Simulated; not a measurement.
## Cost against accuracy in the optics of NiI2 (model structure)

Settings are changed, step by step, from a base run on NiI2 (model structure). The structure is a model built here, which may or may not match a known phase.

Calculated with an electronic-structure code; DFT, PBE+U, plane-wave PAW, default files, scalar-relativistic, independent-particle optical response without local fields.

### Step 1. The structure

The cell holds 3 atoms: 2 I and 1 Ni. Its edges and angles: a = 3.989 Å, b = 3.989 Å, c = 30.429 Å, α = 90.0°, β = 90.0°, γ = 120.0°. All Mg replaced by Ni in a single layer of MgI2. Vacuum lies along c. The height across the vacuum is the one that the program set for its solve, not the one typed.

### Step 2. Relaxation

The structure was built or cut out here, so it is relaxed before any spectrum is computed.

This step: DFT, PBE+U, plane-wave PAW, default files, scalar-relativistic, relaxation.

input.yaml

```yaml
crystal:
  lattice:
    - [3.98882578, 0.0, 0.0]
    - [-1.99441289, 3.45442445, 0.0]
    - [0.0, 0.0, 19.44]
  atoms:
    - { symbol: I, position: [0.0, 0.0, 0.58524657] }
    - { symbol: I, position: [0.66666667, 0.33333333, 0.41475343] }
    - { symbol: Ni, position: [0.33333333, 0.66666667, 0.5], spin: 1.0 }
  periodic: [true, true, false]
magnetization:
  spin_polarized: true
kpoints:
  mp_grid: { grid: [8, 8, 1] }
scf:
  occupations: { method: fermi_dirac, width: 0.05 }
hamiltonian:
  xc: pbe
  pseudopotentials: { kind: paw }
  hubbard: [{ species: Ni, l: d, u_eff: 6.2 }]
output:
  forces: true
  stress: true
relax:
  f_tol: 0.02
  max_steps: 50
  cell: {}
```

On the command line:

```bash
$ dft run input.yaml --threads 4 --pin off --max-ram 8192MiB --backend cpu --events-out ev --progress --plain --runs-dir out
```

Numbers of over 12 decimals in the logs are rounded to 6 here.

The program printed:

```text
[...]
F+E_penalty+E_count = -20864.41216160 eV   max|allowed force component| = 5.980e-4 eV/Å   (the final SCF, on the basis selected at the relaxed cell)
  cell:  # Å, volume = 424.5914 Å³
    - [4.014007, 0.0, 0]
    - [-2.007003, 3.476232, 0]
    - [0, 0, 30.4287732832]
  atoms:
    - { symbol: I, position: [0, 0, 0.370897] }
    - { symbol: I, position: [0.666667, 0.333333, 0.267972] }
    - { symbol: Ni, position: [0.333333, 0.666667, 0.319435] }
[key lines of the parts left out:]
SCF converged after 12 iterations
Magnetization: 2.0000 μB (27.0000 up, 25.0000 down)
Free energy (F): -20864.412162 eV
Fermi energy:    -5.177084 eV
P = ½ c Tr σ = 0.0058 N/m
```

Run time: 64 s. Hardware: 4 threads of Arm Neoverse V2, shared host; peak memory 1.6 GiB; 4 min of CPU time.

With the open boundary the program solves in a cell lengthened to 30.4 Å along the normal; volumes below are of that cell.

Step by step:

```
step  energy less that of the first step (eV)  largest force component (eV/Å)  volume (Å³)
   1                                   0.0000                          0.4610       419.28
   2                                   0.0032                          0.5300       430.30
   3                                  -0.0407                          0.0284       420.92
   4                                  -0.0414                          0.0007       422.65
   5                                  -0.0415                          0.0005       424.59
  6*                                  -0.0417                          0.0006       424.59
  6*                                  -0.0417                          0.0006       424.59
```

Relaxation steps marked * repeat the geometry before them on a plane-wave basis chosen anew for their cell, so energy and pressure can jump there. Relaxation step 2 was tried and not accepted.

```
cell as run  before  after  change
      a (Å)   3.989  4.014  +0.6 %
      b (Å)   3.989  4.014  +0.6 %
```

The atoms that moved most (Å, along periodic axes as changes of fractional coordinates times the final cell, across vacuum about the mean position):

```
atom     dx     dy      dz  length
  I1  0.000  0.000  -0.091   0.091
  I2  0.000  0.000   0.091   0.091
```

The relaxed structure:

```cif
data_structure
_symmetry_space_group_name_H-M 'P 1'
_symmetry_Int_Tables_number 1
_cell_length_a 4.0140
_cell_length_b 4.0140
_cell_length_c 30.4288
_cell_angle_alpha 90.000
_cell_angle_beta 90.000
_cell_angle_gamma 120.000
_cell_volume 424.59
loop_
_atom_site_label
_atom_site_type_symbol
_atom_site_fract_x
_atom_site_fract_y
_atom_site_fract_z
_atom_site_occupancy
I1 I 0.00000 0.00000 0.37090 1
I2 I 0.66667 0.33333 0.26797 1
Ni3 Ni 0.33333 0.66667 0.31943 1
```

The relaxation ends with a largest force component of 6.0e-4 eV/Å.

### Step 3. Spectrum

With the density converged, the vertical transitions are summed over the zone.

This step: DFT, PBE+U, plane-wave PAW, default files, scalar-relativistic, independent-particle optical response without local fields.

input.yaml, the sections that differ from step 2:

```yaml
crystal:
  lattice:
    - [4.0140065035, 0.0, 0.0]
    - [-2.0070032518, 3.476231603, 0.0]
    - [0.0, 0.0, 18.13]
  atoms:
    - { symbol: I, position: [0.0, 0.0, 0.5863732635] }
    - { symbol: I, position: [0.6666666667, 0.3333333333, 0.4136267365] }
    - { symbol: Ni, position: [0.3333333333, 0.6666666667, 0.5], spin: 1.0 }
scf:
  occupations: { method: gaussian, width: 0.02 }
output:
  optics:
    e_range: [0, 10]
    de: 0.05
    sigma: 0.1
    nscf_kmesh: { grid: [15, 15, 1] }
    bands: { spectra_wanted_up_to: 10 }
# magnetization, kpoints, hamiltonian: as in step 2
# relax: removed
```

The program printed:

```text
[...]
Crystal: 3 atoms, lattice volume = 252.979 Å³
Basis set: ecut = 420 eV, 4945 PW (Γ)
Bands: 32, of which v1, the nominal top of the filled ones, is band 26 counted from 1 (25 counted from 0)
[...]
k-points: 10 of 64
[...]
SCF 1 converged in 27 iterations: F = -20864.412209 eV  dr2 = 1.93e-12
[...]
k-points: 21 of 64
[...]
SCF 2 converged in 4 iterations: F = -20864.412209 eV  dr2 = 3.93e-8
[...]
SCF converged after 27 iterations
Magnetization: 2.0000 μB (27.0000 up, 25.0000 down)
[...]
Free energy (F): -20864.412209 eV
[...]
Fermi energy:    -0.469126 eV
[...]
(head of the table of spectra)
# eps_inf(xx yy zz) = 3.144376 3.144376 2.669179
# eps_inf_bands = all
# eps_inf_summed_bands(xx yy zz) = 3.085716 3.085716 2.611077
# eps_inf_completed(xx yy zz) = 3.144376 3.144376 2.669179
# k_sum = mesh_cells
# eps2_relative_error = 0.0008
# eps_inf_relative_error = 0.0040
# f_sum_n_eff(xx yy zz) = 18.286257 18.286257 18.314497 of n_electrons = 52.000000
# f_sum_n_eff_momentum_only(xx yy zz) = 13.462374 13.462374 13.438746
# n_bands = 54
# n_bands_set_by = photon_energy
# valid_up_to_ev = 14.920189
# evaluated_top_ev = 122.050000
# all_electron_strengths = true
# band_completion = completed
# lanczos_steps = 10
# wanted_up_to_ev = 10.000000
# change_inside_cells = 0.0011 (estimated)
```

Elapsed: 75 s, on 4 threads; peak memory 1.6 GiB.

Read-outs, printed or worked out from the files:

```
magnetization                                         : 2 μB
absolute magnetization                                : 2.059 μB
site moments                                          : 0.1393, 0.1393, 1.562 μB
static polarisability along x                         : 3.094 Å
onset (0.5 % absorbance, or the direct gap if higher) : 2.013 eV
strongest absorbance peak                             : 6.752 eV
peak absorbance                                       : 19.92 %
least direct gap on the mesh                          : 2.013 eV
bands summed                                          : 54
spectra valid up to                                   : 14.92 eV
program's estimate of the k-sum error in Im epsilon   : 0.08 %
electrons in the f-sum                                : 18.29
```

The absorbance of the free sheet, E ∥ x or y has structure finer than the step of the table below, so its rows give means over 0.25 eV, whole bins alone (the curve runs from 0 to 10 eV). Peaks (eV: height): 2.400: 5.34, 5.150: 15.8, 5.750: 15.3, 6.750: 19.9, 8.150: 14.9.

Absorbance of the free sheet, E ∥ x or y against photon energy; means over each step:

```
photon energy (eV)  absorbance of the free sheet, E ∥ x or y (%)
              1.50                                             0
              1.75                                        0.0161
              2.00                                          1.24
              2.25                                          3.39
              2.50                                          4.87
              2.75                                          3.43
              3.00                                          2.74
              3.25                                          2.95
              3.50                                          4.36
              3.75                                          3.77
              4.00                                          2.22
              4.25                                          3.30
              4.50                                          4.19
              4.75                                          8.10
              5.00                                          14.5
              5.25                                          14.9
              5.50                                          11.4
              5.75                                          14.0
              6.00                                          11.6
              6.25                                          11.7
              6.50                                          14.9
              6.75                                          18.8
              7.00                                          15.4
              7.25                                          12.7
              7.50                                          11.8
              7.75                                          12.9
              8.00                                          14.5
              8.25                                          14.4
              8.50                                          13.9
              8.75                                          13.6
              9.00                                          11.7
              9.25                                          11.2
              9.50                                          11.6
              9.75                                          8.74
```

### Step 4. Coarser mesh, 6×6×1

A change of the response mesh tests the sum over the zone.

input.yaml, as its differences from that of step 3:

```diff
@@ -24,3 +24,3 @@
     sigma: 0.1
-    nscf_kmesh: { grid: [15, 15, 1] }
+    nscf_kmesh: { grid: [6, 6, 1] }
     bands: { spectra_wanted_up_to: 10 }
```

The program printed:

```text
[...]
Crystal: 3 atoms, lattice volume = 252.979 Å³
Basis set: ecut = 420 eV, 4945 PW (Γ)
Bands: 32, of which v1, the nominal top of the filled ones, is band 26 counted from 1 (25 counted from 0)
[...]
k-points: 10 of 64
[...]
SCF 1 converged in 27 iterations: F = -20864.412209 eV  dr2 = 1.93e-12
[...]
k-points: 21 of 64
[...]
SCF 2 converged in 4 iterations: F = -20864.412209 eV  dr2 = 3.93e-8
[...]
SCF converged after 27 iterations
Magnetization: 2.0000 μB (27.0000 up, 25.0000 down)
[...]
Free energy (F): -20864.412209 eV
[...]
Fermi energy:    -0.469126 eV
[...]
(head of the table of spectra)
# eps_inf(xx yy zz) = 3.146430 3.146430 2.669220
# eps_inf_bands = all
# eps_inf_summed_bands(xx yy zz) = 3.086547 3.086547 2.611443
# eps_inf_completed(xx yy zz) = 3.146430 3.146430 2.669220
# k_sum = mesh_cells
# eps2_relative_error = 0.0014
# eps_inf_relative_error = 0.0045
# f_sum_n_eff(xx yy zz) = 18.301809 18.301809 18.320387 of n_electrons = 52.000000
# f_sum_n_eff_momentum_only(xx yy zz) = 13.457306 13.457306 13.439602
# n_bands = 54
# n_bands_set_by = photon_energy
# valid_up_to_ev = 14.924607
# evaluated_top_ev = 122.100000
# all_electron_strengths = true
# band_completion = completed
# lanczos_steps = 12
# wanted_up_to_ev = 10.000000
# change_inside_cells = 0.0034 (estimated)
```

The job ended after 37 s (4 threads; peak memory 1.1 GiB; 2.3 min of CPU time).

This step gave:

| Quantity | Value |
| --- | --- |
| static polarisability along x | 3.097 Å |
| onset (0.5 % absorbance, or the direct gap if higher) | 2.046 eV |
| strongest absorbance peak | 6.753 eV |
| peak absorbance | 19.91 % |
| least direct gap on the mesh | 2.046 eV |
| program's estimate of the k-sum error in Im epsilon | 0.14 % |
| electrons in the f-sum | 18.30 |

The absorbance of the free sheet has structure finer than the step of the table below, so its rows give means over 0.5 eV, whole bins alone (the curve runs from 0 to 10 eV). Peaks (eV: height): base run 2.40: 5.34, 5.15: 15.8, 5.75: 15.3, 6.75: 19.9, 8.15: 14.9; coarser mesh, 6×6×1 2.40: 5.34, 5.15: 15.8, 5.75: 15.3, 6.75: 19.9, 8.15: 14.9.

The runs together. Absorbance of the free sheet against photon energy; means over each step:

```
photon energy (eV)  base run (%)  coarser mesh, 6×6×1 (%)
               1.5             0                        0
               2.0          1.24                     1.24
               2.5          4.49                     4.49
               3.0          2.76                     2.76
               3.5          4.10                     4.10
               4.0          2.62                     2.62
               4.5          4.57                     4.57
               5.0          13.7                     13.7
               5.5          12.7                     12.7
               6.0          12.1                     12.1
               6.5          15.3                     15.3
               7.0          15.7                     15.8
               7.5          12.0                     12.0
               8.0          14.4                     14.4
               8.5          14.0                     14.0
               9.0          11.9                     11.9
               9.5          11.1                     11.1
```

The static polarisability hardly moves (3.094 to 3.097 Å), the least direct gap goes from 2.01 to 2.05 eV, the onset goes from 2.01 to 2.05 eV and the strongest peak stays at 6.75 eV, in 49 % of the base run's time.

### Step 5. Sum at the mesh points, 13×13×1

How good is the plain sum over mesh points?

input.yaml, as its differences from that of step 4:

```diff
@@ -24,3 +24,4 @@
     sigma: 0.1
-    nscf_kmesh: { grid: [6, 6, 1] }
+    nscf_kmesh: { grid: [13, 13, 1] }
+    kdotp_interpolation: "off"
     bands: { spectra_wanted_up_to: 10 }
```

The program printed:

```text
[...]
Crystal: 3 atoms, lattice volume = 252.979 Å³
Basis set: ecut = 420 eV, 4945 PW (Γ)
Bands: 32, of which v1, the nominal top of the filled ones, is band 26 counted from 1 (25 counted from 0)
[...]
k-points: 10 of 64
[...]
SCF 1 converged in 27 iterations: F = -20864.412209 eV  dr2 = 1.93e-12
[...]
k-points: 21 of 64
[...]
SCF 2 converged in 4 iterations: F = -20864.412209 eV  dr2 = 3.93e-8
[...]
SCF converged after 27 iterations
Magnetization: 2.0000 μB (27.0000 up, 25.0000 down)
[...]
Free energy (F): -20864.412209 eV
[...]
Fermi energy:    -0.469126 eV
[...]
(head of the table of spectra)
# eps_inf(xx yy zz) = 3.144590 3.144590 2.669055
# eps_inf_bands = all
# eps_inf_summed_bands(xx yy zz) = 3.085921 3.085921 2.611093
# eps_inf_completed(xx yy zz) = 3.144590 3.144590 2.669055
# k_sum = mesh_points (output.optics.kdotp_interpolation: off)
# eps_inf_relative_error = 0.0041
# f_sum_n_eff(xx yy zz) = 18.298675 18.298675 18.321483 of n_electrons = 52.000000
# f_sum_n_eff_momentum_only(xx yy zz) = 13.474239 13.474239 13.438610
# n_bands = 54
# n_bands_set_by = photon_energy
# valid_up_to_ev = 14.921532
# evaluated_top_ev = 121.950000
# all_electron_strengths = true
# band_completion = completed
# lanczos_steps = 9
# wanted_up_to_ev = 10.000000
```

Wall time 37 s (4 threads); peak memory 1.2 GiB; 2.4 min of CPU time.

This step gave:

```
static polarisability along x : 3.094 Å
least direct gap on the mesh  : 2.028 eV
```

The sum runs over mesh points 0.14 Å⁻¹ apart with no interpolation, so peaks are partly noise of the mesh and static values carry its error.

The absorbance of the free sheet has structure finer than the step of the table below, so its rows give means over 0.25 eV, whole bins alone (the curve runs from 0 to 10 eV). Peaks (eV: height): base run 2.400: 5.34, 5.150: 15.8, 5.750: 15.3, 6.750: 19.9, 8.150: 14.9; sum at the mesh points, 13×13×1 2.450: 5.24, 3.450: 4.90, 5.200: 18.2, 5.750: 14.4, 6.750: 18.0, 8.200: 17.0, 8.650: 14.4.

The runs together. Absorbance of the free sheet against photon energy; means over each step:

```
photon energy (eV)  base run (%)  sum at the mesh points, 13×13×1 (%)
              1.50             0                                    0
              1.75        0.0161                               0.0183
              2.00          1.24                                 1.21
              2.25          3.39                                 3.41
              2.50          4.87                                 4.90
              2.75          3.43                                 3.45
              3.00          2.74                                 2.78
              3.25          2.95                                 2.79
              3.50          4.36                                 4.41
              3.75          3.77                                 3.79
              4.00          2.22                                 2.29
              4.25          3.30                                 2.95
              4.50          4.19                                 4.53
              4.75          8.10                                 8.66
              5.00          14.5                                 13.2
              5.25          14.9                                 15.8
              5.50          11.4                                 11.1
              5.75          14.0                                 13.3
              6.00          11.6                                 12.8
              6.25          11.7                                 11.3
              6.50          14.9                                 15.5
              6.75          18.8                                 17.5
              7.00          15.4                                 16.0
              7.25          12.7                                 13.2
              7.50          11.8                                 11.1
              7.75          12.9                                 13.4
              8.00          14.5                                 13.9
              8.25          14.4                                 15.0
              8.50          13.9                                 13.6
              8.75          13.6                                 13.5
              9.00          11.7                                 11.9
              9.25          11.2                                 11.4
              9.50          11.6                                 11.0
              9.75          8.74                                 8.46
```

The static polarisability stays at 3.09 Å and the least direct gap goes from 2.01 to 2.03 eV, in 50 % of the base run's time.

(Continued in part 2 of 2.)

[Logs are printed without paths, hosts, clocks, repeated set-up lines and the standing remarks that a program may print on its own settings, such as how far it seeks lower states.]

[Hosts, paths, dates, database ids (printed as entryN), source tags and the programs' standing remarks are cut or masked in the printed files.]
